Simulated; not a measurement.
# NMR shift of metallic ScCu from a Zeeman field

Aim: the contact shift that conduction electrons give to the nuclei of ScCu, and how far it is converged.

Main program and level: unnamed code; DFT, PBE, plane-wave PAW, default files (PAW set soft_2), collinear spin, scalar-relativistic.

### Step 1. Starting point

It takes space group Pm-3m (No. 221, cubic). Conventional cell: a = 3.256 Å, b = 3.256 Å, c = 3.256 Å, α = 90.00°, β = 90.00°, γ = 90.00°. Nearest to Cu lie 8 Sc at 2.82 Å. Nearest to Sc lie 8 Cu at 2.82 Å. Farther neighbours are not listed.

The cell is an entry of the Crystallography Open Database; it need not be the form that is stable at ambient conditions.

### Step 2. The crystal in a Zeeman field

A field acting on the spins alone polarises the electrons at the Fermi level, and through exchange the cores. The spin density that this leaves at a nucleus gives the contact field (2μ₀/3) μB ρ_s, and its ratio to B is the isotropic contact shift K; the spin-dipolar anisotropy is not included. The field, 400 T, is far above laboratory fields so that the moment stands clear of numerical noise; it splits the spins by 46 meV, against a smearing of 100 meV. The net moment comes from states near the Fermi level, so the mesh must be dense.

input.yaml reads:

```yaml
crystal:
  lattice:
    - [3.256, 0.0, 0.0]
    - [0.0, 3.256, 0.0]
    - [0.0, 0.0, 3.256]
  atoms:
    - { symbol: Cu, position: [0.0, 0.0, 0.0] }
    - { symbol: Sc, position: [0.5, 0.5, 0.5] }
kpoints:
  mp_grid: { grid: [17, 17, 17] }
scf:
  lower_state_search: "off"
  occupations: { method: fermi_dirac, width: 0.1 }
  convergence: { dr2_threshold: 1.0e-10 }
hamiltonian:
  xc: pbe
output:
  efg:
    contact_densities: true
    quadrupole_moments_barn: { Cu: -0.22, Sc: -0.22 }
  forces: false
  dos: { de: 0.02 }
  write_density: true
  write_potential: true
  elf: true
  volumetric_format: npy
magnetization:
  spin_polarized: true
  magnetic_field: 400
```

Command:

```sh
$ dft run input.yaml --threads 4 --pin off --max-ram 8192MiB --backend cpu --events-out ev --progress --plain --runs-dir out
```

Numbers of over 12 decimals in the logs are rounded to 6 here.

Output:

```text
[a pick of lines, long numbers rounded; other set-up, energy and force rows are left out]
Functional definition: PBE
Basis set: ecut = 420 eV, 691 PW (Γ)
Symmetry: 48 space group operations
k-points: 165 of 4913
SCF iter   1: F=—  HF=-8770.869998 eV  |F-HF|=—  |Δ(HF+E_count)|=         —  Δρ=4.61e-1 (↑4.43e-1 ↓4.61e-1)  dr2=2.54e2  dr2_m=2.89e-2  M=0.163 μB ∫|m|=0.163 μB  β_m=1.00  ethr=3.10e-3  ⟨swp⟩=3.7  Hψ=23869  notcnv=0
preconditioner: auto → none  [metal: Δε(μ)=0.002 eV  Ē_g=3.548 eV  σ=0.100 eV  W_gap=0.00  n_scr=6 (ndim 8)  ℏωp=23.6 eV  f_vac=0.000  D(μ)=7.06/eV (n_scr^D=122)  sad-step TF]
SCF iter   2: F=—  HF=-8776.593354 eV  |F-HF|=—  |Δ(HF+E_count)|=    5.72e0  Δρ=2.23e-1 (↑2.06e-1 ↓2.23e-1)  dr2=3.50e1  dr2_m=2.73e-2  M=0.037 μB ∫|m|=0.037 μB  β_m=0.30  ethr=3.10e-3  ⟨swp⟩=4.0  Hψ=25774  notcnv=0
SCF iter   3: F=—  HF=-8763.733190 eV  |F-HF|=—  |Δ(HF+E_count)|=    1.29e1  Δρ=1.07e-1 (↑9.62e-2 ↓1.07e-1)  dr2=1.03e1  dr2_m=1.25e-2  M=0.037 μB ∫|m|=0.037 μB  β_m=0.30  ethr=3.10e-3  ⟨swp⟩=3.0  Hψ=19730  notcnv=0
SCF iter   4: F=—  HF=-8761.865787 eV  |F-HF|=—  |Δ(HF+E_count)|=    1.87e0  Δρ=4.79e-2 (↑4.07e-2 ↓4.79e-2)  dr2=2.48e0  dr2_m=5.69e-3  M=0.039 μB ∫|m|=0.039 μB  β_m=0.30  ethr=3.10e-3  ⟨swp⟩=2.2  Hψ=15978  notcnv=0
SCF iter   5: F=—  HF=-8760.267196 eV  |F-HF|=—  |Δ(HF+E_count)|=    1.60e0  Δρ=6.15e-2 (↑6.15e-2 ↓3.34e-2)  dr2=5.99e-1  dr2_m=6.42e-1  M=2.175 μB ∫|m|=2.175 μB  ethr=3.10e-3  ⟨swp⟩=2.5  Hψ=14003  notcnv=0
SCF iter   6: F=—  HF=-8761.340342 eV  |F-HF|=—  |Δ(HF+E_count)|=         —  Δρ=4.85e-2 (↑1.97e-2 ↓4.85e-2)  dr2=3.17e-1  dr2_m=3.12e-1  M=0.926 μB ∫|m|=0.927 μB  β_m=0.30  ethr=2.00e-3  ⟨swp⟩=2.0  Hψ=9695  notcnv=0
SCF iter   7: F=—  HF=-8761.379760 eV  |F-HF|=—  |Δ(HF+E_count)|=   3.94e-2  Δρ=3.20e-2 (↑3.20e-2 ↓2.38e-2)  dr2=1.48e-1  dr2_m=2.12e-1  M=0.722 μB ∫|m|=0.725 μB  β_m=0.30  ethr=1.06e-3  ⟨swp⟩=2.0  Hψ=11943  notcnv=0
SCF iter   8: F=—  HF=-8761.433713 eV  |F-HF|=—  |Δ(HF+E_count)|=   5.40e-2  Δρ=2.66e-2 (↑1.93e-2 ↓2.66e-2)  dr2=7.80e-2  dr2_m=1.47e-1  M=0.561 μB ∫|m|=0.564 μB  β_m=0.30  ethr=4.92e-4  ⟨swp⟩=2.0  Hψ=11497  notcnv=0
SCF iter   9: F=—  HF=-8761.474476 eV  |F-HF|=—  |Δ(HF+E_count)|=   4.08e-2  Δρ=1.78e-2 (↑1.62e-2 ↓1.78e-2)  dr2=9.53e-3  dr2_m=8.88e-2  M=0.463 μB ∫|m|=0.467 μB  β_m=0.30  ethr=2.60e-4  ⟨swp⟩=1.6  Hψ=9068  notcnv=0
SCF iter  10: F=—  HF=-8761.515167 eV  |F-HF|=—  |Δ(HF+E_count)|=   4.07e-2  Δρ=1.35e-2 (↑1.26e-2 ↓1.35e-2)  dr2=3.78e-2  dr2_m=4.82e-2  M=0.407 μB ∫|m|=0.412 μB  β_m=0.30  ethr=3.18e-5  ⟨swp⟩=2.0  Hψ=11969  notcnv=0
[...]
SCF iter  13: F=—  HF=-8761.575386 eV  |F-HF|=—  |Δ(HF+E_count)|=   3.05e-2  Δρ=1.67e-3 (↑1.03e-3 ↓1.67e-3)  dr2=4.64e-4  dr2_m=5.36e-4  M=0.090 μB ∫|m|=0.093 μB  β_m=0.80  ethr=2.37e-7  ⟨swp⟩=3.1  Hψ=14793  notcnv=0
SCF iter  14: F=—  HF=-8761.577132 eV  |F-HF|=—  |Δ(HF+E_count)|=         —  Δρ=2.18e-3 (↑2.18e-3 ↓1.82e-3)  dr2=4.60e-3  dr2_m=1.48e-4  M=0.033 μB ∫|m|=0.033 μB  β_m=0.80  ethr=2.37e-7  ⟨swp⟩=4.2  Hψ=21420  notcnv=0
SCF iter  15: F=—  HF=-8761.591756 eV  |F-HF|=—  |Δ(HF+E_count)|=   1.46e-2  Δρ=1.01e-2 (↑9.93e-3 ↓1.01e-2)  dr2=1.10e-1  dr2_m=3.82e-5  M=0.043 μB ∫|m|=0.043 μB  β_m=0.35  ethr=2.37e-7  ⟨swp⟩=3.0  Hψ=17977  notcnv=0  recentre
SCF iter  16: F=—  HF=-8761.576599 eV  |F-HF|=—  |Δ(HF+E_count)|=   1.52e-2  Δρ=9.57e-4 (↑9.57e-4 ↓7.31e-4)  dr2=5.72e-4  dr2_m=7.01e-5  M=0.037 μB ∫|m|=0.037 μB  β_m=0.47  ethr=2.37e-7  ⟨swp⟩=3.1  Hψ=15551  notcnv=0
SCF iter  17: F=—  HF=-8761.576579 eV  |F-HF|=—  |Δ(HF+E_count)|=   1.98e-5  Δρ=2.57e-4 (↑2.04e-4 ↓2.57e-4)  dr2=2.50e-6  dr2_m=1.63e-5  M=0.043 μB ∫|m|=0.043 μB  β_m=0.54  ethr=2.37e-7  ⟨swp⟩=2.2  Hψ=11875  notcnv=0
SCF iter  18: F=—  HF=-8761.576603 eV  |F-HF|=—  |Δ(HF+E_count)|=   2.33e-5  Δρ=8.64e-5 (↑8.64e-5 ↓4.60e-5)  dr2=8.34e-7  dr2_m=1.34e-6  M=0.048 μB ∫|m|=0.048 μB  β_m=0.77  ethr=8.34e-9  ⟨swp⟩=2.1  Hψ=10623  notcnv=0
SCF iter  19: F=—  HF=-8761.576605 eV  |F-HF|=—  |Δ(HF+E_count)|=   2.17e-6  Δρ=2.65e-5 (↑9.01e-6 ↓2.65e-5)  dr2=5.55e-7  dr2_m=3.42e-8  M=0.049 μB ∫|m|=0.049 μB  β_m=0.69  ethr=2.78e-9  ⟨swp⟩=2.0  Hψ=9497  notcnv=0
SCF iter  20: F=—  HF=-8761.576605 eV  |F-HF|=—  |Δ(HF+E_count)|=   1.61e-8  Δρ=1.76e-5 (↑1.56e-5 ↓1.76e-5)  dr2=3.58e-7  dr2_m=4.33e-10  M=0.049 μB ∫|m|=0.049 μB  β_m=0.85  ethr=1.85e-9  ⟨swp⟩=2.0  Hψ=7981  notcnv=0
SCF iter  21: F=—  HF=-8761.576605 eV  |F-HF|=—  |Δ(HF+E_count)|=   4.86e-8  Δρ=8.56e-7 (↑7.51e-7 ↓8.56e-7)  dr2=7.56e-10  dr2_m=3.77e-12  M=0.049 μB ∫|m|=0.049 μB  β_m=0.90  ethr=1.19e-9  ⟨swp⟩=1.5  Hψ=7177  notcnv=0
SCF iter  22: F=-8761.576605 eV  HF=-8761.576605 eV  |F-HF|=9.09e-12  |Δ(HF+E_count)|=  1.09e-11  Δρ=7.55e-8 (↑7.22e-8 ↓7.55e-8)  dr2=7.17e-12  dr2_m=6.51e-13  M=0.049 μB ∫|m|=0.049 μB  ethr=1.00e-12  ⟨swp⟩=1.6  Hψ=17690  notcnv=0
SCF converged after 22 iterations
Magnetization: 0.0494 μB (15.0247 up, 14.9753 down)
Absolute magnetization: 0.0496 μB (∫|ρ↑−ρ↓|, with the PAW one-centre terms)
Per-site moments (μB) at R_I (Å): [(0.010126, 1.163159), (0.020006, 1.163159)]
Free energy (F): -8761.576605 eV
Fermi energy:    12.623476 eV
--- PAW observables at the nuclei: V_zz in 10²¹ V/m², potentials from the cell's mean, atoms counted from 1 ---
  atom   1  Cu V_zz =    -0.000000   η = 0.0000   by run symmetry: forbidden   C_q = +0.0000 MHz
            electrostatic potential = -3757.610269 V   contact ρ = 147576.550107 e/Å³   contact ρ_s (e/Å³): all electrons +0.011461, valence +0.020584
  atom   2  Sc V_zz =    +0.000000   η = 0.0000   by run symmetry: forbidden   C_q = -0.0000 MHz
            electrostatic potential = -2371.380382 V   contact ρ = 48561.174025 e/Å³   contact ρ_s (e/Å³): all electrons +0.040254, valence +0.059731
--- Band table (eV; the first three rows and the last of 330) ---
  k-point 0 ↑: bands = ["-100.3652", "-57.7202", "-57.7202", "-57.7202", "-37.0903", "-15.6048", "-15.6048", "-15.6048", "5.5117", "8.8039", "8.8039", "9.6621", "9.6621", "9.6621", "13.1450", "13.1450", "15.7694", "15.7694", "15.7694", "19.3569"]
  k-point 1 ↑: bands = ["-100.3652", "-57.7203", "-57.7202", "-57.7202", "-37.0896", "-15.6128", "-15.6042", "-15.6042", "5.5681", "8.8165", "8.8194", "9.6581", "9.6581", "9.6654", "13.1384", "13.1429", "15.6706", "15.6706", "15.7664", "19.0795"]
  k-point 2 ↑: bands = ["-100.3652", "-57.7205", "-57.7202", "-57.7202", "-37.0875", "-15.6357", "-15.6023", "-15.6023", "5.7359", "8.8533", "8.8637", "9.6467", "9.6467", "9.6749", "13.1190", "13.1208", "15.4194", "15.4194", "15.7577", "18.4285"]
  k-point 164 ↓: bands = ["-100.3138", "-57.6711", "-57.6711", "-57.6711", "-36.9654", "-15.7103", "-15.7101", "-15.7101", "9.2356", "9.2459", "9.2459", "10.0409", "10.0409", "11.1652", "11.2839", "11.2839", "15.8728", "16.4791", "16.4791", "18.5985"]
```

Elapsed: 9.2 s, on 4 threads of Arm Neoverse V1, shared host; peak memory 0.51 GiB.

The moment is 0.0494 μB a cell, a spin susceptibility of 34.5 × 10⁻⁶ emu per mole of atoms. With 7.769 T for 1 e/Å³:

| site | nucleus | contact shift (ppm) | from valence states | rest (mostly cores) |
| --- | --- | --- | --- | --- |
| Cu | 63Cu | 223 | 400 | -177 |
| Sc | 45Sc | 782 | 1160 | -378 |

The split depends on the files: semicore shells that they treat as valence count in the first part.

Spin density in the ac plane at fractional y = 0.000, with atoms of Cu within 0.2 Å of it.

Ten even steps from '_' (0.06 × 1e-2 e/Å³) to '@' (1.64 × 1e-2 e/Å³):
```
**==..________________________..==
::..____________________________..
..________________________________
__________________________________
__________________________________
__________________________________
__________________________________
__________________________________
__________________________________
__________________________________
__________________________________
__________________________________
__________________________________
..________________________________
::..____________________________..
**==..________________________..==
@@**::..____________________..::**
```
Columns run along a (3.3 Å), rows up along c (3.3 Å). Atoms in or near the plane, at fractional coordinates: Cu at (0.00, 0.00).

### Step 3. Is the response linear?

The shift is a ratio that holds only while the moment grows in step with the field, so the field is doubled.

Edit input.yaml of step 2 so:

```diff
@@ -21,9 +21,4 @@
   forces: false
-  dos: { de: 0.02 }
-  write_density: true
-  write_potential: true
-  elf: true
-  volumetric_format: npy
 magnetization:
   spin_polarized: true
-  magnetic_field: 400
+  magnetic_field: 800
```

Output:

```text
[a pick of lines, long numbers rounded; other set-up, energy and force rows are left out]
[...]
Basis set: ecut = 420 eV, 691 PW (Γ)
[... 1 set-up line as in the run before ...]
k-points: 165 of 4913
[...]
SCF converged after 21 iterations
Magnetization: 0.0993 μB (15.0497 up, 14.9503 down)
Absolute magnetization: 0.0996 μB (∫|ρ↑−ρ↓|, with the PAW one-centre terms)
Per-site moments (μB) at R_I (Å): [(0.020338, 1.163159), (0.040254, 1.163159)]
Free energy (F): -8761.578325 eV
Fermi energy:    12.622842 eV
[...]
atom   1  Cu V_zz =    +0.000000   η = 0.0000   by run symmetry: forbidden   C_q = -0.0000 MHz
[...]
atom   2  Sc V_zz =    +0.000000   η = 0.0000   by run symmetry: forbidden   C_q = -0.0000 MHz
[...]
```

It took 7.9 s on 4 threads; peak memory 0.5 GiB; 29 s of CPU time.

The moment goes from 0.0494 to 0.0993 μB, a factor of 2.01, and the shift of Cu from 223 to 221 ppm. The response is linear on all sites, to 3 % of the larger of shift and valence part or 3 ppm; the largest move is +5 ppm, on Sc.

### Step 4. How settled the numbers are

Each row names what differs in the settings from the first run, the PAW files staying the same unless named (PBE, default files (PAW set soft_2), mesh 17×17×17, fermi dirac smearing of 0.1 eV, cutoff 420 eV, 400 T). Shifts in ppm; times on 4 threads of Arm Neoverse V1, shared host.

| run | time | χ_s (10⁻⁶ emu/mol) | Cu | Sc |
| --- | --- | --- | --- | --- |
| first run | 9.2 s | 34.5 | 223 | 782 |
| fermi dirac 0.15 eV | 8.5 s | 39.8 | 78 | 869 |
| 50 T | 8.6 s | 34.4 | 223 | 780 |
| volume × 0.960 | 8.3 s | 33.0 | 297 | 794 |
| fermi dirac 0.025 eV | 8.2 s | 40.4 | 63 | 787 |
| mesh 9×9×9 | 2.7 s | 36.0 | -206 | 804 |

### Step 5. What came out

```json
{"63Cu contact shift": "223 ppm", "45Sc contact shift": "782 ppm", "spin susceptibility": "34.5 × 10⁻⁶ emu per mole of atoms"}
```

**Reading.** The spin part of the Knight shift is 223 ppm on Cu and 782 ppm on Sc in the first run. For its size, with shifts under 60 ppm counted as 60, Cu moves most with the settings. Widening the smearing to 0.15 eV changes the shift of Cu by -145 ppm. No row of the table has a finer mesh on this cell, so the value may still hold a sampling error; the coarser mesh 9×9×9 differs by -429 ppm on Cu. Narrowing the smearing to 0.025 eV on the same mesh changes the shift of Cu by -159 ppm; a narrower smearing also needs a finer mesh, so this mixes a real change with noise. Over the rows of this table on the first cell the shift spans -206 to 223 ppm on Cu and 780 to 869 ppm on Sc. On Cu the runs differ even in sign. On Sc the cores give a negative part that offsets part of the valence part, as is usual where d states carry the induced moment. 1 further run of this session (failed, refused or on trial settings) is not shown. The orbital shift is left out; on d- and f-block metals such as Cu and Sc it can be large.

[Logs are printed without paths, hosts, clocks, repeated set-up lines and the standing remarks that a program may print on its own settings, such as how far it seeks lower states.]

[Hosts, paths, dates, database ids (printed as entryN), source tags and the programs' standing remarks are cut or masked in the printed files.]
